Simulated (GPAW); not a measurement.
# Hf: optical spectrum from first principles, part 2 of 2

Aim: the dielectric function of Hf, and the optical constants that follow from it.

GPAW 26.7.0; DFT, PBE, plane-wave PAW (GPAW data sets), scalar-relativistic, RPA, optical limit.

So far. Step 2 (Ground state): There are states at the Fermi level within the smearing, so the occupations stay smeared and the carriers get a Drude term.

### 4. Dielectric function, RPA (continued)

Values under 1 per cm are given as 1; sum at mesh points, not converged in k. The absorption coefficient by photon energy:

| photon energy (eV) | E ∥ x (1/cm) | E ∥ z (1/cm) |
| --- | --- | --- |
| 0.492 | 2.4e5 | 2.1e5 |
| 1.010 | 3.0e5 | 4.4e5 |
| 1.486 | 4.5e5 | 5.0e5 |
| 1.985 | 5.5e5 | 8.8e5 |
| 2.508 | 7.5e5 | 8.1e5 |
| 3.018 | 9.3e5 | 9.5e5 |
| 3.510 | 9.2e5 | 1.0e6 |
| 3.980 | 9.9e5 | 1.1e6 |
| 4.516 | 9.6e5 | 1.0e6 |
| 4.981 | 1.0e6 | 1.0e6 |
| 5.515 | 1.1e6 | 1.1e6 |
| 6.021 | 1.2e6 | 1.3e6 |
| 6.494 | 1.2e6 | 1.2e6 |
| 6.985 | 1.3e6 | 1.3e6 |
| 7.496 | 1.1e6 | 1.3e6 |
| 8.026 | 1.2e6 | 1.1e6 |
| 8.516 | 1.2e6 | 9.2e5 |
| 9.023 | 1.2e6 | 8.4e5 |
| 9.483 | 1.6e6 | 1.5e6 |
| 10.026 | 2.0e6 | 2.0e6 |
| 10.519 | 1.8e6 | 1.8e6 |
| 11.029 | 1.8e6 | 1.9e6 |
| 11.479 | 1.6e6 | 1.6e6 |
| 12.023 | 1.5e6 | 1.6e6 |
| 12.504 | 1.4e6 | 1.5e6 |
| 13.000 | 1.3e6 | 1.3e6 |
| 13.512 | 1.3e6 | 1.2e6 |

Sum at mesh points, not converged in k. The reflectivity at normal incidence by photon energy; read off at these points:

| photon energy (eV) | E ∥ x (%) | E ∥ z (%) |
| --- | --- | --- |
| 0.50 | 71.3 | 62.3 |
| 0.88 | 54.0 | 64.7 |
| 1.00 | 53.4 | 63.4 |
| 1.50 | 52.8 | 56.6 |
| 2.00 | 50.0 | 64.7 |
| 2.10 | 51.0 | 65.4 |
| 2.50 | 51.3 | 56.4 |
| 3.00 | 53.1 | 56.3 |
| 3.10 | 53.8 | 54.2 |
| 3.50 | 49.2 | 51.9 |
| 4.00 | 48.0 | 52.1 |
| 4.50 | 40.8 | 49.6 |
| 5.00 | 40.1 | 42.4 |
| 5.50 | 38.9 | 41.7 |
| 6.00 | 40.6 | 44.8 |
| 6.12 | 41.3 | 46.1 |
| 6.50 | 38.1 | 42.3 |
| 7.00 | 39.6 | 44.5 |
| 7.50 | 33.0 | 46.3 |
| 8.00 | 29.6 | 36.4 |
| 8.50 | 29.9 | 23.6 |
| 9.00 | 25.0 | 15.0 |
| 9.50 | 32.7 | 29.8 |
| 10.00 | 45.6 | 45.5 |
| 10.50 | 53.7 | 49.7 |
| 11.00 | 56.1 | 52.5 |
| 11.25 | 57.1 | 58.2 |
| 11.50 | 55.4 | 55.5 |
| 12.00 | 51.0 | 53.8 |
| 12.50 | 48.1 | 58.9 |
| 12.59 | 47.9 | 59.4 |
| 13.00 | 41.1 | 52.4 |
| 13.50 | 41.0 | 47.7 |
| 13.77 | 46.3 | 47.7 |

Sum at mesh points, not converged in k. Im ε, E ∥ x against photon energy; read off at these points:

| photon energy (eV) | without local fields | with local fields |
| --- | --- | --- |
| 0.50 | 21.1 | 21.0 |
| 0.88 | 27.4 | 26.8 |
| 1.00 | 26.3 | 25.7 |
| 1.50 | 24.0 | 23.3 |
| 2.00 | 21.1 | 20.3 |
| 2.50 | 18.8 | 18.3 |
| 3.00 | 15.3 | 15.9 |
| 3.50 | 10.5 | 10.5 |
| 4.00 | 8.76 | 8.57 |
| 4.50 | 7.66 | 7.60 |
| 5.00 | 6.20 | 6.16 |
| 5.50 | 6.27 | 6.31 |
| 6.00 | 5.82 | 5.86 |
| 6.50 | 4.66 | 4.70 |
| 7.00 | 4.21 | 4.29 |
| 7.50 | 3.33 | 3.41 |
| 8.00 | 3.43 | 3.51 |
| 8.50 | 3.12 | 3.20 |
| 9.00 | 3.31 | 3.41 |
| 9.50 | 4.97 | 4.89 |
| 10.00 | 4.31 | 4.41 |
| 10.50 | 2.22 | 2.35 |
| 11.00 | 1.56 | 1.70 |
| 11.50 | 1.09 | 1.19 |
| 12.00 | 0.954 | 1.03 |
| 12.50 | 0.837 | 0.911 |
| 13.00 | 0.836 | 0.887 |
| 13.50 | 0.815 | 0.849 |

Sum at mesh points, not converged in k. Table of loss function −Im 1/ε at q → 0 by energy loss; read off at these points:

| energy loss (eV) | E ∥ x | E ∥ z |
| --- | --- | --- |
| 0.500 | 0.0305 | 0.0295 |
| 0.750 | 0.0333 | 0.0185 |
| 1.000 | 0.0332 | 0.0236 |
| 1.250 | 0.0353 | 0.0333 |
| 1.500 | 0.0404 | 0.0303 |
| 1.750 | 0.0480 | 0.0291 |
| 2.000 | 0.0452 | 0.0310 |
| 2.250 | 0.0482 | 0.0434 |
| 2.500 | 0.0546 | 0.0609 |
| 2.750 | 0.0589 | 0.0660 |
| 3.000 | 0.0614 | 0.0639 |
| 3.250 | 0.0752 | 0.0826 |
| 3.500 | 0.0892 | 0.0773 |
| 3.750 | 0.0970 | 0.0854 |
| 4.000 | 0.105 | 0.0883 |
| 4.250 | 0.128 | 0.0936 |
| 4.500 | 0.129 | 0.122 |
| 4.750 | 0.133 | 0.146 |
| 5.000 | 0.154 | 0.149 |
| 5.250 | 0.154 | 0.151 |
| 5.500 | 0.154 | 0.155 |
| 5.750 | 0.157 | 0.154 |
| 6.000 | 0.159 | 0.147 |
| 6.250 | 0.177 | 0.165 |
| 6.500 | 0.195 | 0.186 |
| 6.750 | 0.198 | 0.189 |
| 7.000 | 0.203 | 0.186 |
| 7.250 | 0.245 | 0.202 |
| 7.500 | 0.273 | 0.216 |
| 7.750 | 0.282 | 0.282 |
| 8.000 | 0.280 | 0.354 |
| 8.250 | 0.275 | 0.434 |
| 8.500 | 0.301 | 0.487 |
| 8.578 | 0.316 | 0.491 |
| 8.641 | 0.321 | 0.486 |
| 8.750 | 0.309 | 0.471 |
| 9.000 | 0.293 | 0.345 |
| 9.250 | 0.240 | 0.236 |
| 9.500 | 0.203 | 0.182 |
| 9.750 | 0.186 | 0.173 |
| 10.000 | 0.172 | 0.170 |
| 10.250 | 0.164 | 0.180 |
| 10.500 | 0.194 | 0.219 |
| 10.750 | 0.213 | 0.248 |
| 11.000 | 0.216 | 0.210 |
| 11.250 | 0.240 | 0.216 |
| 11.500 | 0.284 | 0.271 |
| 11.750 | 0.340 | 0.320 |
| 12.000 | 0.384 | 0.316 |
| 12.250 | 0.443 | 0.340 |
| 12.500 | 0.483 | 0.335 |
| 12.750 | 0.578 | 0.426 |
| 13.000 | 0.651 | 0.549 |
| 13.250 | 0.673 | 0.649 |
| 13.500 | 0.681 | 0.712 |
| 13.750 | 0.677 | 0.805 |

From ε follow the optical constants at some laser and lamp lines:

| wavelength (nm) | n x | k x | R (%) x | 1/α x | n z | k z | R (%) z | 1/α z |
| --- | --- | --- | --- | --- | --- | --- | --- | --- |
| 1064 | 4.29 | 2.941 | 53.2 | 29 nm | 4.22 | 4.079 | 61.5 | 21 nm |
| 800 | 3.77 | 2.987 | 52.4 | 21 nm | 4.55 | 3.474 | 57.5 | 18 nm |
| 450 | 2.87 | 2.953 | 51.6 | 12 nm | 2.54 | 2.936 | 52.0 | 12 nm |
| 405 | 2.49 | 3.056 | 53.7 | 11 nm | 2.07 | 3.023 | 55.4 | 11 nm |
| 365 | 2.08 | 2.702 | 50.5 | 11 nm | 2.22 | 2.773 | 50.8 | 10 nm |
| 248 | 1.57 | 1.970 | 40.1 | 10 nm | 1.50 | 2.042 | 42.4 | 9.7 nm |
| 193 | 1.32 | 1.798 | 38.7 | 8.5 nm | 1.18 | 1.891 | 43.3 | 8.1 nm |

A polished face would reflect 57 % of daylight and look light grey (CIE x = 0.320, y = 0.339 under D65).

### 5. Outcome

**Reading.** At this level (PBE, RPA) Hf is a metal. The mesh is too coarse to trust the carriers' weight, the reflectivity or the colour to better than tens of per cent. A polished face would reflect 57 % of daylight and look light grey (CIE x = 0.320, y = 0.339 under D65). The carriers' damping of 0.05 eV is typed, not computed; it shapes the response at the lowest energies. Spin-orbit coupling is left out although heavy atoms are present. In this version of GPAW the matrix elements of the optical limit are incomplete, which can lower ε − 1 by up to a tenth where first-row anions or d states rule, and shift it by more in d metals. GPAW's carrier term has the form −ωp²/(ω + i·rate)², which damps like twice the rate and fails at low energy, so the curves leave the lowest energies out. The sum runs over mesh points 0.14 Å⁻¹ apart with no interpolation, so peaks are partly noise of the mesh, and the Drude plasma energy, a sum over the Fermi surface, isn't converged.

What the underlying runs cost (GPAW, PBE, Hf, 2 atoms, cutoff 500 eV), all on 1 thread of Arm Neoverse V1, shared host:

| run | k-mesh | local-field cutoff | wall time |
| --- | --- | --- | --- |
| SCF | 9×9×5 | – | 21 s |
| states at fixed density | 18×18×9 | – | 5.6 min |
| dielectric function | 18×18×9 | 50 eV | 58 s |

Each time is that of one step. Some steps read the files of earlier runs, which need not all be listed here.

[Hosts, paths, dates, database ids (printed as entryN), source tags and the programs' standing remarks are cut or masked in the printed files.]
